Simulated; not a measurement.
**B2Ru (Pmmn): electron–phonon coupling and resistivity**

Wanted: the electron–phonon coupling λ, α²F(ω) and the phonon-limited resistivity of B2Ru (Pmmn), on meshes from cheap to dear.

Method: DFT PBEsol, scalar-relativistic, plane waves, PAW.

**Measured values to reproduce.**

For RuB2 (unannealed polycrystal), “Superconducting and normal state properties of the layered boride OsB2” (2006, arxiv:cond-mat/0612605) gives, by heat capacity, 1.75-5 K fit: Sommerfeld coefficient γ (electronic heat capacity coefficient) 1.72 ± 0.03 mJ/(mol K²).

**1. Starting point**

The structure is orthorhombic, space group Pmmn (No. 59). The conventional cell has a = 2.865 Å, b = 4.645 Å, c = 4.045 Å, α = 90.00°, β = 90.00°, γ = 90.00°. Nearest to B lie 3 B at 1.77 to 1.90 Å and 4 Ru at 2.16 to 2.25 Å. Ru has 8 B at 2.16 to 2.25 Å nearest. Farther neighbours are not listed.

**2. Relaxing cell and atoms**

Lattice constant and positions set the bands and the force constants, so the cell is relaxed first.

File input.yaml:

```yaml
crystal:
  lattice:
    - [2.865, 0.0, 0.0]
    - [0.0, 4.645, 0.0]
    - [0.0, 0.0, 4.045]
  atoms:
    - { symbol: B, position: [0.0, 0.809, 0.361] }
    - { symbol: B, position: [0.0, 0.191, 0.361] }
    - { symbol: B, position: [0.5, 0.309, 0.639] }
    - { symbol: B, position: [0.5, 0.691, 0.639] }
    - { symbol: Ru, position: [0.0, 0.0, 0.8492] }
    - { symbol: Ru, position: [0.5, 0.5, 0.1508] }
kpoints:
  mp_grid: { grid: [8, 6, 6] }
hamiltonian:
  xc: pbesol
scf:
  occupations: { method: gaussian, width: 0.1 }
output:
  forces: true
  stress: true
  eigenvalues: true
relax:
  adjacent_minimum: "off"
  f_tol: 0.005
  max_steps: 80
  cell: { stress_tol: 0.05 }
```

The run is started by

```console
$ dft run input.yaml --threads 16 --pin off --max-ram 61440MiB --backend cuda --events-out ev --progress --plain --runs-dir out --max-vram 78GiB
```

Numbers of over 12 decimals in the logs are rounded to 6 here.

The log of the run:

```text
Engine: dft, aarch64-unknown-linux-gnu
Pseudopotentials: kind: paw
Pseudopotential: B, paw, valence charge 3, recommended cutoff 420 eV (normal), B.paw
Pseudopotential: Ru, paw, valence charge 16, recommended cutoff 420 eV (normal), Ru.paw
Functional definition: PBEsol
  exchange = pbesol_x
  correlation = pbesol_c
[...]
Crystal: 6 atoms, lattice volume = 53.831 Å³
Basis set: ecut = 420 eV, 1051 PW (Γ), exchange–correlation on 40×64×60 points (8 copies of the dense FFT grid, shifted against one another)
Bands: 28, of which v1, the nominal top of the filled ones, is band 22 counted from 1 (21 counted from 0)
Symmetry: 8 space group operations
Space group: Pmmn (ITA 59), of the structure as read, at distance tolerance 3.8e-5 Å
k-points: 80 of 288
Non-local potential: B, projectors of the file, l = 0: 2, l = 1: 2, l = 2: 1
Non-local potential: Ru, projectors of the file, l = 0: 3, l = 1: 2, l = 2: 2, l = 3: 1
PAW form: soft (Blöchl's): semilocal exchange-correlation on the pseudo side does not see the compensation charge
PAW frozen core: B, regenerated for the run's functional, and the local potential with it (the file was generated under x = pbe(κ = 0.804, μ = 0.219515), c = pbe(β = 0.066725))
PAW frozen core: Ru, regenerated for the run's functional, and the local potential with it (the file was generated under x = pbe(κ = 0.804, μ = 0.219515), c = pbe(β = 0.066725))
PAW one-centre angular grid: B, 110 points (default); XC on 64 Gauss nodes
PAW one-centre angular grid: Ru, 590 points (default); XC on 64 Gauss nodes
Initial density: superposition of atomic densities (neutral atoms: chi_scale 0, normalization atom), corrected by the library's trained network
Initial wavefunctions: pseudopotential atomic-orbital guess
[...]
Functional: x = pbesol(κ = 0.804, μ = 0.123457), c = pbesol(β = 0.046)
SCF iter   1: F=—  HF=-12245.573741 eV  |F-HF|=—  |Δ(HF+E_count)|=         —  Δρ=7.58e-3  dr2=2.09e-2  ethr=1.77e-3  ⟨swp⟩=5.4  Hψ=9238  notcnv=0
preconditioner: auto → Kerker (q_TF=auto, 2.638 Å⁻¹)  [metal: Δε(μ)=0.034 eV  Ē_g=8.335 eV  σ=0.100 eV  W_gap=0.19  n_scr=14 (ndim 8)  ℏωp=26.8 eV  f_vac=0.000  D(μ)=1.26/eV (n_scr^D=4)]
SCF iter   2: F=—  HF=-12245.570259 eV  |F-HF|=—  |Δ(HF+E_count)|=   3.48e-3  Δρ=4.16e-3  dr2=7.95e-3  ethr=4.76e-5  ⟨swp⟩=1.6  Hψ=3253  notcnv=0
[...]
SCF iter   6: F=-12245.568184 eV  HF=-12245.568184 eV  |F-HF|=2.22e-8  |Δ(HF+E_count)|=   7.00e-8  Δρ=1.04e-5  dr2=6.43e-8  ethr=2.27e-10  ⟨swp⟩=5.1  Hψ=11461  notcnv=0
SCF 1 converged in 6 iterations: F = -12245.568184 eV  dr2 = 6.43e-8
  greatest PAW one-centre occupation: 0.998 electrons in one spin orbital (limit 2), on the Ru atom at site 4 (counted from 0), in its partial waves of l = 0
relax step   1: F+E_penalty+E_count = -12245.56818446 eV  Δ(F+E_penalty+E_count) = +0.000e0 eV  max|allowed force component| = 5.087e-1 eV/Å  Δτ_max = 0.0000 Å  P = -4.701 GPa  Ω = 53.831 Å³  (6 SCF iters, dr2 threshold 1.00e-7 eV, accepted)
[...]
Crystal: 6 atoms, lattice volume = 53.052 Å³
Basis set: ecut = 420 eV, 1039 PW (Γ), exchange–correlation on 40×64×60 points (8 copies of the dense FFT grid, shifted against one another)
[...]
iter 1 solved again at ethr=3.90e-5 eV; its pass at ethr=3.10e-3 eV (dr2=1.72e-2 eV) is discarded
SCF iter   1: F=—  HF=-12245.600134 eV  |F-HF|=—  |Δ(HF+E_count)|=         —  Δρ=4.40e-3  dr2=1.66e-2  ethr=3.90e-5  ⟨swp⟩=1.3  Hψ=10720  notcnv=0
preconditioner: auto → Kerker (q_TF=auto, 2.645 Å⁻¹)  [metal: Δε(μ)=0.040 eV  Ē_g=8.462 eV  σ=0.100 eV  W_gap=0.22  n_scr=14 (ndim 8)  ℏωp=27.0 eV  f_vac=0.000  D(μ)=1.27/eV (n_scr^D=8)]
SCF iter   2: F=—  HF=-12245.597847 eV  |F-HF|=—  |Δ(HF+E_count)|=   2.29e-3  Δρ=2.40e-3  dr2=5.08e-3  ethr=3.76e-5  ⟨swp⟩=1.0  Hψ=2240  notcnv=0
[...]
SCF iter   6: F=-12245.596806 eV  HF=-12245.596806 eV  |F-HF|=6.89e-9  |Δ(HF+E_count)|=   2.85e-8  Δρ=5.27e-6  dr2=1.28e-8  ethr=4.40e-10  ⟨swp⟩=2.6  Hψ=8216  notcnv=0
SCF 2 converged in 6 iterations: F = -12245.596806 eV  dr2 = 1.28e-8
  greatest PAW one-centre occupation: 0.998 electrons in one spin orbital (limit 2), on the Ru atom at site 5 (counted from 0), in its partial waves of l = 0
relax step   2: F+E_penalty+E_count = -12245.59680611 eV  Δ(F+E_penalty+E_count) = -2.862e-2 eV  max|allowed force component| = 3.158e-1 eV/Å  Δτ_max = 0.0087 Å  P = -0.218 GPa  Ω = 53.052 Å³  energy of the carried Pulay correction = +8.848e-4 eV  (6 SCF iters, dr2 threshold 6.00e-7 eV, accepted)
[...]
relax step   3: F+E_penalty+E_count = -12245.60782545 eV  Δ(F+E_penalty+E_count) = -1.102e-2 eV  max|allowed force component| = 8.159e-2 eV/Å  Δτ_max = 0.0132 Å  P = +0.540 GPa  Ω = 52.956 Å³  energy of the carried Pulay correction = +9.947e-4 eV  (6 SCF iters, dr2 threshold 6.00e-7 eV, accepted)
[...]
relax step   4: F+E_penalty+E_count = -12245.60918936 eV  Δ(F+E_penalty+E_count) = -1.364e-3 eV  max|allowed force component| = 2.992e-2 eV/Å  Δτ_max = 0.0075 Å  P = +0.033 GPa  Ω = 53.024 Å³  energy of the carried Pulay correction = +9.168e-4 eV  (6 SCF iters, dr2 threshold 6.00e-7 eV, accepted)
[...]
relax step   5: F+E_penalty+E_count = -12245.60919027 eV  Δ(F+E_penalty+E_count) = -9.086e-7 eV  max|allowed force component| = 7.013e-3 eV/Å  Δτ_max = 0.0015 Å  P = -0.073 GPa  Ω = 53.059 Å³  energy of the carried Pulay correction = +8.767e-4 eV  (6 SCF iters, dr2 threshold 5.87e-8 eV, accepted)
[...]
relax step   6: F+E_penalty+E_count = -12245.60922655 eV  Δ(F+E_penalty+E_count) = -3.628e-5 eV  max|allowed force component| = 1.181e-4 eV/Å  Δτ_max = 0.0003 Å  P = -0.000 GPa  Ω = 53.042 Å³  energy of the carried Pulay correction = +8.969e-4 eV  (6 SCF iters, dr2 threshold 4.80e-8 eV, accepted)
[...]
SCF 7 converged in 8 iterations: F = -12245.608333 eV  dr2 = 4.06e-16
relax step   7: F+E_penalty+E_count = -12245.60833307 eV  Δ(F+E_penalty+E_count) = +8.935e-4 eV  max|allowed force component| = 2.285e-4 eV/Å  Δτ_max = 0.0000 Å  P = -0.010 GPa  Ω = 53.042 Å³  stress off target by 1.97e-2 GPa  SCF on the basis re-selected at this cell (its energy is not comparable with the rows above)  (8 SCF iters)
basis re-selected at this cell: Δ(F+E_penalty+E_count) = +8.935e-4 eV, ΔP = -0.010 GPa vs the last step (what re-selecting the basis moved, of the pressure what is left beyond the Pulay correction that the steps carried, after the strain that the cell walked since its last selection, with what the two solves' SCF thresholds leave and, on support functions, any second-order correction that the steps lacked; it is no measure of the basis error at this ecutwfc). The dense FFT grid was sized anew with the basis: this SCF ran on 20×32×27 points, the steps before it on 20×32×30, so part of this shift can come from that change (see relax.cell in the input reference). [rest of the remark cut]
SCF converged after 8 iterations
Free energy (F): -12245.608333 eV
Harris-Foulkes:  -12245.608333 eV  (|F-HF|=0.00e0)
Internal energy: -12245.601658 eV  (E = F + TS)
E sigma→0 (E₀):  -12245.604996 eV
Entropy (-TS):   -0.006675 eV (-1.112 meV/atom)
Fermi energy:    17.971475 eV
--- Per-component energies (eV) ---
  E_band       = -182.601625
  E_kinetic    = 1226.373478
  E_local      = -3378.874883  (includes V_loc(G=0)·N_el)
  E_nonlocal   = 734.378517
  E_hartree    = 1162.062510
  E_xc         = -509.836319
  E_vxc        = -633.732010  (∫ρ·V_xc dr)
  E_paw        = -7100.430823  (= ΣΔE_a)
  E_vpaw       = -454.871305  (= ΣTr[D̂ρ^β])
  E_aug_tail   = -0.000442  (compensation charges beyond the density's cutoff)
  E_ewald      = -4379.839131
  E_core_change = 0.565436  (= ΣΔE_core)
  E_smearing   = -0.006675  (= −TS)
  E_closure    = -0.000000  (closes the sum)
  Σ components = -12245.608333   (vs F -12245.608333, Δ=0.00e0)
--- Forces (eV/Å), atoms counted from 1 ---
  atom   1  B      0.00000000    -0.00012593    -0.00003429
  atom   2  B     -0.00000000     0.00012593    -0.00003429
  atom   3  B      0.00000000    -0.00012593     0.00003429
  atom   4  B     -0.00000000     0.00012593     0.00003429
  atom   5  Ru     0.00000000    -0.00000000     0.00022850
  atom   6  Ru    -0.00000000     0.00000000    -0.00022850
  max |Σ_I F_I| component: 6.07e-18 eV/Å
--- Stress (GPa, compression-positive) ---
       -0.019715       0.000000       0.000000
        0.000000      -0.008928       0.000000
        0.000000       0.000000      -0.000791
  P = ⅓ Tr σ = -0.0098 GPa (-0.098 kbar)
--- Band table (eV; the first three rows and the last of 80) ---
  k-point 0: bands = [... 18 lower, 14.8535, 15.7477, 16.0810, 16.7146, 17.9168, 19.7630, 22.0184, 22.0939, ... 2 higher]
  k-point 1: bands = [... 18 lower, 14.6116, 15.8900, 16.1270, 16.4767, 18.5089, 19.3535, 21.6463, 22.0639, ... 2 higher]
  k-point 2: bands = [... 18 lower, 14.3956, 15.8880, 15.9153, 16.0532, 18.1227, 19.8211, 19.8599, 22.0141, ... 2 higher]
  k-point 79: bands = [... 18 lower, 14.7447, 14.7447, 15.3462, 15.3462, 18.8328, 18.8328, 18.9896, 18.9896, ... 2 higher]
--- Relaxed structure (6 steps of the walk, 6 accepted, 1 SCFs on fresh bases) ---
  F+E_penalty+E_count = -12245.60833307 eV   max|allowed force component| = 2.285e-4 eV/Å   (the final SCF, on the basis selected at the relaxed cell)
  cell:  # Å, volume = 53.0418 Å³
    - [2.855265, 0.0, 0.0]
    - [0.0, 4.618531, 0.0]
    - [0.0, 0.0, 4.022239]
  atoms:
    - { symbol: B, position: [0, 0.803148, 0.362765] }
    - { symbol: B, position: [0, 0.196852, 0.362765] }
    - { symbol: B, position: [0.500000, 0.303148, 0.637235] }
    - { symbol: B, position: [0.500000, 0.696852, 0.637235] }
    - { symbol: Ru, position: [0, 0, 0.849086] }
    - { symbol: Ru, position: [0.500000, 0.500000, 0.150914] }
```

It took 6.9 s on 1 × NVIDIA GB200 with 16 threads of Arm Neoverse V2, shared host; peak memory 1.1 GiB; 20 s of CPU time.

Relaxation path:

```
step  energy less that of the first step (eV)  largest force component (eV/Å)  pressure (GPa)  volume (Å³)
   1                                   0.0000                          0.5087           -4.70        53.83
   2                                  -0.0286                          0.3158           -0.22        53.05
   3                                  -0.0396                          0.0816            0.54        52.96
   4                                  -0.0410                          0.0299            0.03        53.02
   5                                  -0.0410                          0.0070           -0.07        53.06
   6                                  -0.0410                          0.0001            0.00        53.04
  7*                                  -0.0401                          0.0002           -0.01        53.04
```

Relaxation steps marked * repeat the geometry before them on a plane-wave basis chosen anew for their cell, so energy and pressure can jump there.

The run keeps the 8 symmetry operations that it works with, so distortions that break them were not tested.

```
conventional cell, symmetrised  before  after  change
                         a (Å)   2.865  2.855  -0.3 %
                         b (Å)   4.645  4.619  -0.6 %
                         c (Å)   4.045  4.022  -0.6 %
              volume (Å³/atom)    8.97   8.84  -1.5 %
```

The atoms that moved most (Å, as changes of fractional coordinates times the final cell):

```
atom     dx      dy      dz  length
  B3  0.000  -0.027  -0.007   0.028
  B2  0.000   0.027   0.007   0.028
  B4  0.000   0.027  -0.007   0.028
  B1  0.000  -0.027   0.007   0.028
```

Final coordinates:

```xyz
6
Lattice="2.8553 0.0000 0.0000 0.0000 4.6185 0.0000 0.0000 0.0000 4.0222" Properties=species:S:1:pos:R:3 pbc="T T T"
B     0.0000    3.7094    1.4591
B     0.0000    0.9092    1.4591
B     1.4276    1.4001    2.5631
B     1.4276    3.2184    2.5631
Ru    0.0000    0.0000    3.4152
Ru    1.4276    2.3093    0.6070
```

Numbers from this step:

| Item | Value |
| --- | --- |
| pressure | -0.009812 GPa |
| volume per atom | 8.840 Å³/atom |
| metallic on mesh | yes |
| gap on the k-mesh | 0 eV |

The largest force is now 2.3e-4 eV/Å and the largest stress component 0.020 GPa.

**3. Tight relaxation**

Phonons are second derivatives about the minimum, so the remaining forces must be small: the thresholds are tightened.

File input.yaml:

```yaml
crystal:
  lattice:
    - [2.8552651928, 0.0, 0.0]
    - [0.0, 4.6185307151, 0.0]
    - [0.0, 0.0, 4.0222389503]
  atoms:
    - { symbol: B, position: [0.0, 0.8031479986, 0.3627651854] }
    - { symbol: B, position: [0.0, 0.1968520014, 0.3627651854] }
    - { symbol: B, position: [0.5, 0.3031479986, 0.6372348146] }
    - { symbol: B, position: [0.5, 0.6968520014, 0.6372348146] }
    - { symbol: Ru, position: [0.0, 0.0, 0.8490863984] }
    - { symbol: Ru, position: [0.5, 0.5, 0.1509136016] }
kpoints:
  mp_grid: { grid: [10, 6, 8] }
hamiltonian:
  xc: pbesol
scf:
  occupations: { method: methfessel_paxton, width: 0.2 }
output:
  forces: true
  stress: true
  eigenvalues: true
relax:
  adjacent_minimum: "off"
  f_tol: 0.001
  max_steps: 60
  cell: { stress_tol: 0.01 }
```

The log of the run:

```text
[the first part of the log is left out]
  E_closure    = -0.000000  (closes the sum)
  Σ components = -12245.598756   (vs F -12245.598756, Δ=0.00e0)
--- Forces (eV/Å), atoms counted from 1 ---
  atom   1  B      0.00000000    -0.00000013    -0.00002944
  atom   2  B      0.00000000     0.00000013    -0.00002944
  atom   3  B     -0.00000000    -0.00000013     0.00002944
  atom   4  B     -0.00000000     0.00000013     0.00002944
  atom   5  Ru     0.00000000    -0.00000000    -0.00023165
[...]
--- Band table (eV; the first three rows and the last of 120) ---
[...]
--- Relaxed structure (6 steps of the walk, 6 accepted, 2 SCFs on fresh bases) ---
[...]
cell:  # Å, volume = 53.0441 Å³
    - [2.850444, 0.0, 0.0]
    - [0.0, 4.624364, 0.0]
    - [0.0, 0.0, 4.024135]
  atoms:
    - { symbol: B, position: [0, 0.804008, 0.362464] }
    - { symbol: B, position: [0, 0.195992, 0.362464] }
    - { symbol: B, position: [0.5, 0.304008, 0.637536] }
    - { symbol: B, position: [0.5, 0.695992, 0.637536] }
    - { symbol: Ru, position: [0, 0, 0.848472] }
    - { symbol: Ru, position: [0.5, 0.500000, 0.151528] }
[key lines of the parts left out:]
P = ⅓ Tr σ = 0.0014 GPa (0.014 kbar)
```

It took 9.6 s on 1 × NVIDIA GB200 with 16 threads; peak memory 1.1 GiB; 34 s of CPU time.

The steps of the relaxation:

```
step  energy less that of the first step (eV)  largest force component (eV/Å)  pressure (GPa)  volume (Å³)
   1                                   0.0000                          0.0444            0.01        53.04
   2                                  -0.0004                          0.0363           -0.02        53.05
   3                                  -0.0006                          0.0123            0.03        53.04
   4                                  -0.0006                          0.0013            0.00        53.04
   5                                  -0.0006                          0.0003            0.00        53.04
   6                                  -0.0006                          0.0003            0.00        53.04
   7                                  -0.0006                          0.0002            0.00        53.04
   8                                  -0.0006                          0.0002            0.00        53.04
```

The log counts 2 steps on a newly chosen plane-wave basis, not all of them marked here; energy and pressure can jump at such steps.

```
conventional cell, symmetrised  before  after  change
                         a (Å)   2.855  2.850  -0.2 %
                         b (Å)   4.619  4.624  +0.1 %
                         c (Å)   4.022  4.024  +0.0 %
              volume (Å³/atom)    8.84   8.84  +0.0 %
```

The relaxed structure:

```xyz
6
Lattice="2.8504 0.0000 0.0000 0.0000 4.6244 0.0000 0.0000 0.0000 4.0241" Properties=species:S:1:pos:R:3 pbc="T T T"
B     0.0000    3.7180    1.4586
B     0.0000    0.9063    1.4586
B     1.4252    1.4058    2.5655
B     1.4252    3.2185    2.5655
Ru    0.0000    0.0000    3.4144
Ru    1.4252    2.3122    0.6098
```

Numbers from this step:

- pressure: 0.001383 GPa
- volume per atom: 8.841 Å³/atom

The largest force is now 2.3e-4 eV/Å and the largest stress component 0.0036 GPa, small enough for phonons.

(Part 1 of 3 ends here.)

[Logs are printed without paths, hosts, clocks, repeated set-up lines and the standing remarks that a program may print on its own settings, such as how far it seeks lower states.]

[Hosts, paths, dates, database ids (printed as entryN), source tags and the programs' standing remarks are cut or masked in the printed files.]
